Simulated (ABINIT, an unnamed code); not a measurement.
# YbP (Fm-3m): phonons and their coupling to the electrons

Wanted: the coupling constant λ of YbP (Fm-3m) at ambient pressure.

Calculated with ABINIT 10.8.3; DFT PBE, scalar-relativistic, plane waves, PseudoDojo norm-conserving, 4f in core pseudopotentials.

**1. The starting structure**

Symmetry: Fm-3m, No. 225, cubic system. The conventional cell has a = 5.551 Å, b = 5.551 Å, c = 5.551 Å, α = 90.00°, β = 90.00°, γ = 90.00°. Nearest to Yb lie 6 P at 2.78 Å. P has 6 Yb at 2.78 Å nearest. Farther neighbours are not listed.

Coordinates:

```cif
data_structure
_symmetry_space_group_name_H-M 'P 1'
_symmetry_Int_Tables_number 1
_cell_length_a 3.9255
_cell_length_b 3.9255
_cell_length_c 3.9255
_cell_angle_alpha 60.000
_cell_angle_beta 60.000
_cell_angle_gamma 60.000
_cell_volume 42.77
loop_
_atom_site_label
_atom_site_type_symbol
_atom_site_fract_x
_atom_site_fract_y
_atom_site_fract_z
_atom_site_occupancy
Yb1 Yb 0.50000 0.50000 0.50000 1
P2 P 0.00000 0.00000 0.00000 1
```

**2. A first look**

A first run with smearing and empty bands tells whether the crystal has a gap, which decides between fixed occupations and smearing later on.

Contents of probe.abi:

```
# ground state
tolvrs 1.0d-08
prtden 1
prtwf 1

# basis, mesh and filling
ecut 19.0
ngkpt 6 6 6
nshiftk 1
shiftk 0.0 0.0 0.0
istwfk *1
occopt 7
tsmear 0.005
nband 14
nstep 100
diemac 9.0
prtebands 0
prtgsr 0

# cell and atoms
acell 7.41812613 7.41812613 7.41812613
rprim 
    0.0 0.7071067812 0.7071067812
    0.7071067812 0.0 0.7071067812
    0.7071067812 0.7071067812 0.0
ntypat 2
znucl 70 15
natom 2
typat 1 2
xred 
    0.5 0.5 0.5
    0.0 0.0 0.0
pp_dirpath "./pseudo"
pseudos "Yb.upf, P.upf"
```

On the command line:

```sh
$ OMP_NUM_THREADS=1 mpirun -n 8 abinit probe.abi > probe.log
```

Numbers of over 12 decimals in the logs are rounded to 6 here.

probe.abo, the main output file:

```text
[banners, grids, parts of the stress and lines that vanish by symmetry left out]
- input  file    -> probe.abi
- output file    -> probe.abo
- root for input  files -> probei
[...]
Symmetries : space group Fm -3 m (#225); Bravais cF (face-center cubic)
[...]
mpw =        1158          nfft =       27000          nkpt =          16
[...]
== DATASET  1 ==================================================================
[...]
cutoff_energies: {ecut:  19.0, pawecutdg:  -1.0, }
[...]
ETOT  1  -53.579643226090    -5.358E+01 6.484E-02 7.193E+01
 ETOT  2  -53.612507913330    -3.286E-02 9.675E-04 2.218E+01
 ETOT  3  -53.619932697433    -7.425E-03 1.596E-03 9.812E-03
 ETOT  4  -53.619936622102    -3.925E-06 5.198E-04 3.577E-04
 ETOT  5  -53.619936771320    -1.492E-07 7.752E-04 2.122E-06
 ETOT  6  -53.619936771796    -4.761E-10 2.159E-04 1.355E-07
 ETOT  7  -53.619936771818    -2.282E-11 2.766E-04 1.730E-09
 At SCF step    7       vres2   =  1.73E-09 < tolvrs=  1.00E-08 =>converged.
[...]
sigma(1 1)=  1.16915386E-04  sigma(3 2)=  0.00000000E+00
  sigma(2 2)=  1.16915386E-04  sigma(3 1)=  0.00000000E+00
  sigma(3 3)=  1.16915386E-04  sigma(2 1)=  0.00000000E+00
[...]
convergence: {deltae: -2.282E-11, res2:  1.730E-09, residm:  2.766E-04, diffor: null, }
etotal    :  -5.36199368E+01
[...]
sigma(1 1)=  1.16915386E-04  sigma(3 2)=  0.00000000E+00
  sigma(2 2)=  1.16915386E-04  sigma(3 1)=  0.00000000E+00
  sigma(3 3)=  1.16915386E-04  sigma(2 1)=  0.00000000E+00
[...]
- sigma(1 1)=  3.43976942E+00  sigma(3 2)=  0.00000000E+00
- sigma(2 2)=  3.43976942E+00  sigma(3 1)=  0.00000000E+00
- sigma(3 3)=  3.43976942E+00  sigma(2 1)=  0.00000000E+00
[...]
fcart     -0.0000000000E+00 -0.0000000000E+00 -0.0000000000E+00
           strten      1.1691538618E-04  1.1691538618E-04  1.1691538618E-04
================================================================================

[key lines of the parts left out:]
pressure_GPa:  -3.4398E+00
```

Wall time 2.9 s (8 MPI ranks of Arm Neoverse V2, shared host); 22 s of CPU time.

Numbers from this step:

```yaml
volume_per_atom: 21.39 Å³
pressure: -3.440 GPa
gap_on_the_k_mesh: 0 eV
```

No gap opens on this mesh, so smearing is kept; the printed pressure holds the stress of the finite basis too.

**3. Relaxing the cell and atoms**

The harmonic expansion needs vanishing forces, and a free crystal bears no stress, so cell and atoms are brought to rest. Stress is more sensitive to the basis than forces are: the last 3 Ha under the cutoff are smoothed with ecutsm, and the cutoff is raised above that of the later runs.

Contents of relax.abi:

```
# relaxation
ionmov 2
optcell 2
dilatmx 1.08
ntime 40
tolmxf 1.0d-05
tolvrs 1.0d-14
prtwf 0
prtden 0
chksymtnons 0

# basis, mesh and filling
ecut 25.0
ecutsm 3.0
ngkpt 8 8 8
nshiftk 1
shiftk 0.0 0.0 0.0
istwfk *1
occopt 7
tsmear 0.01
nband 14
nstep 100
diemac 1000000.0
prtebands 0
prtgsr 0

# cell and atoms
acell 7.41812613 7.41812613 7.41812613
rprim 
    0.0 0.7071067812 0.7071067812
    0.7071067812 0.0 0.7071067812
    0.7071067812 0.7071067812 0.0
ntypat 2
znucl 70 15
natom 2
typat 1 2
xred 
    0.5 0.5 0.5
    0.0 0.0 0.0
pp_dirpath "./pseudo"
pseudos "Yb.upf, P.upf"
```

On the command line:

```sh
$ OMP_NUM_THREADS=1 mpirun -n 8 abinit relax.abi > relax.log
```

relax.abo, the main output file:

```text
[banners, grids, parts of the stress and lines that vanish by symmetry left out]
- input  file    -> relax.abi
- output file    -> relax.abo
- root for input  files -> relaxi
[...]
Symmetries : space group Fm -3 m (#225); Bravais cF (face-center cubic)
[...]
mpw =        2200          nfft =       64000          nkpt =          29
[...]
== DATASET  1 ==================================================================
[...]
cutoff_energies: {ecut:  25.0, pawecutdg:  -1.0, }
[...]
ETOT  1  -53.582335884799    -5.358E+01 5.421E-02 1.642E+02
 ETOT  2  -53.622159705207    -3.982E-02 5.985E-03 2.810E+01
 ETOT  3  -53.626046129947    -3.886E-03 7.813E-04 1.181E-02
 ETOT  4  -53.626047510058    -1.380E-06 7.629E-04 6.337E-05
 ETOT  5  -53.626047516409    -6.351E-09 7.418E-04 4.057E-06
[...]
At SCF step   10       vres2   =  6.65E-16 < tolvrs=  1.00E-14 =>converged.
[...]
sigma(1 1)=  4.29599372E-07  sigma(3 2)=  0.00000000E+00
  sigma(2 2)=  4.29599372E-07  sigma(3 1)=  0.00000000E+00
  sigma(3 3)=  4.29599372E-07  sigma(2 1)=  0.00000000E+00
[...]
convergence: {deltae: -1.648E-12, res2:  6.655E-16, residm:  1.603E-04, diffor: null, }
etotal    :  -5.36260475E+01
[...]
ETOT  1  -53.626047514890    -5.363E+01 8.186E-05 5.708E-05
[...]
At SCF step    7       vres2   =  6.36E-15 < tolvrs=  1.00E-14 =>converged.
[...]
sigma(1 1)=  3.11635533E-07  sigma(3 2)=  0.00000000E+00
  sigma(2 2)=  3.11635533E-07  sigma(3 1)=  0.00000000E+00
  sigma(3 3)=  3.11635533E-07  sigma(2 1)=  0.00000000E+00
[...]
convergence: {deltae:  1.009E-12, res2:  6.360E-15, residm:  7.964E-06, diffor: null, }
etotal    :  -5.36260475E+01
[...]
ETOT  1  -53.626047483355    -5.363E+01 4.185E-06 3.982E-04
[...]
ETOT  7  -53.626047525528     9.734E-13 3.992E-07 4.490E-14
 ETOT  8  -53.626047525530    -1.208E-12 3.332E-07 6.212E-17
 At SCF step    8       vres2   =  6.21E-17 < tolvrs=  1.00E-14 =>converged.
[...]
sigma(1 1)= -2.73726901E-11  sigma(3 2)=  0.00000000E+00
  sigma(2 2)= -2.73726883E-11  sigma(3 1)=  0.00000000E+00
  sigma(3 3)= -2.73726892E-11  sigma(2 1)=  0.00000000E+00
[...]
convergence: {deltae: -1.208E-12, res2:  6.212E-17, residm:  3.332E-07, diffor: null, }
etotal    :  -5.36260475E+01
[...]
At Broyd/MD step   3, gradients are converged :
[...]
sigma(1 1)= -2.73726901E-11  sigma(3 2)=  0.00000000E+00
  sigma(2 2)= -2.73726883E-11  sigma(3 1)=  0.00000000E+00
  sigma(3 3)= -2.73726892E-11  sigma(2 1)=  0.00000000E+00
[...]
- sigma(1 1)= -8.05332345E-07  sigma(3 2)=  0.00000000E+00
- sigma(2 2)= -8.05332294E-07  sigma(3 1)=  0.00000000E+00
- sigma(3 3)= -8.05332320E-07  sigma(2 1)=  0.00000000E+00
[...]
fcart     -0.0000000000E+00 -0.0000000000E+00 -0.0000000000E+00
           strten     -2.7372690052E-11 -2.7372688317E-11 -2.7372689185E-11
================================================================================

[key lines of the parts left out:]
pressure_GPa:   8.0533E-07
Total energy (etotal) [Ha]= -5.36260475255295E+01
```

Run time: 14 s. Hardware: 8 MPI ranks; 1.9 min of CPU time.

Little changed from the start: no atom moved by 0.005 Å and no cell edge by 0.1 %.

This step gave:

| Item | Value |
| --- | --- |
| volume per atom | 21.38 Å³ |
| pressure | 8.05e-7 GPa |

The volume changes by -0.0 % in this run and stands -0.0 % from the first cell.

**4. Ground state**

First-order wavefunctions inherit every error of the ground state, hence the very tight tolvrs. Smearing stays on, as the first look found no gap above 0.3 eV.

Contents of gs.abi:

```
# ground state
tolvrs 1.0d-16
prtden 1
prtwf 1

# basis, mesh and filling
ecut 19.0
ngkpt 8 8 8
nshiftk 1
shiftk 0.0 0.0 0.0
istwfk *1
occopt 7
tsmear 0.01
nband 14
nstep 100
diemac 1000000.0
prtebands 0
prtgsr 0

# cell and atoms
acell 7.417777994 7.417777994 7.417777994
rprim 
    0.0 0.7071067812 0.7071067812
    0.7071067812 0.0 0.7071067812
    0.7071067812 0.7071067812 0.0
ntypat 2
znucl 70 15
natom 2
typat 1 2
xred 
    0.5 0.5 0.5
    0.0 0.0 0.0
pp_dirpath "./pseudo"
pseudos "Yb.upf, P.upf"
```

On the command line:

```sh
$ OMP_NUM_THREADS=1 mpirun -n 8 abinit gs.abi > gs.log
```

gs.abo, the main output file:

```text
[banners, grids, parts of the stress and lines that vanish by symmetry left out]
- input  file    -> gs.abi
- output file    -> gs.abo
- root for input  files -> gsi
[...]
Symmetries : space group Fm -3 m (#225); Bravais cF (face-center cubic)
[...]
mpw =        1158          nfft =       27000          nkpt =          29
[...]
== DATASET  1 ==================================================================
[...]
cutoff_energies: {ecut:  19.0, pawecutdg:  -1.0, }
[...]
ETOT  1  -53.579432310794    -5.358E+01 7.956E-02 7.182E+01
 ETOT  2  -53.615992153540    -3.656E-02 8.404E-03 1.315E+01
 ETOT  3  -53.620281555784    -4.289E-03 1.203E-02 7.284E-03
 ETOT  4  -53.620286731200    -5.175E-06 1.144E-03 9.975E-05
 ETOT  5  -53.620286760842    -2.964E-08 7.277E-04 1.307E-06
[...]
ETOT 10  -53.620286761170     3.340E-13 3.674E-05 3.790E-16
 ETOT 11  -53.620286761169     7.461E-13 6.012E-06 1.341E-17
 At SCF step   11       vres2   =  1.34E-17 < tolvrs=  1.00E-16 =>converged.
[...]
sigma(1 1)=  1.21660362E-04  sigma(3 2)=  0.00000000E+00
  sigma(2 2)=  1.21660362E-04  sigma(3 1)=  0.00000000E+00
  sigma(3 3)=  1.21660362E-04  sigma(2 1)=  0.00000000E+00
[...]
convergence: {deltae:  7.461E-13, res2:  1.341E-17, residm:  6.012E-06, diffor: null, }
etotal    :  -5.36202868E+01
[...]
sigma(1 1)=  1.21660362E-04  sigma(3 2)=  0.00000000E+00
  sigma(2 2)=  1.21660362E-04  sigma(3 1)=  0.00000000E+00
  sigma(3 3)=  1.21660362E-04  sigma(2 1)=  0.00000000E+00
[...]
- sigma(1 1)=  3.57937142E+00  sigma(3 2)=  0.00000000E+00
- sigma(2 2)=  3.57937142E+00  sigma(3 1)=  0.00000000E+00
- sigma(3 3)=  3.57937142E+00  sigma(2 1)=  0.00000000E+00
[...]
fcart     -0.0000000000E+00 -0.0000000000E+00 -0.0000000000E+00
           strten      1.2166036181E-04  1.2166036181E-04  1.2166036181E-04
================================================================================

[key lines of the parts left out:]
pressure_GPa:  -3.5794E+00
```

Wall time 4.5 s (8 MPI ranks).

Read from the output:

```yaml
pressure: -3.579 GPa
```

The cell stands at -3.6 GPa: the relaxation ran with a smoothed and higher cutoff, and the difference is a stress of the finite basis. A stress of this size shows a cutoff too low for these files.

[end of part 1 of 6]

[Host names and launcher messages were left out of these logs when they were recorded.]

[Logs are printed without paths, hosts, clocks, repeated set-up lines and the standing remarks that a program may print on its own settings, such as how far it seeks lower states.]

[Hosts, paths, dates, database ids (printed as entryN), source tags and the programs' standing remarks are cut or masked in the printed files.]
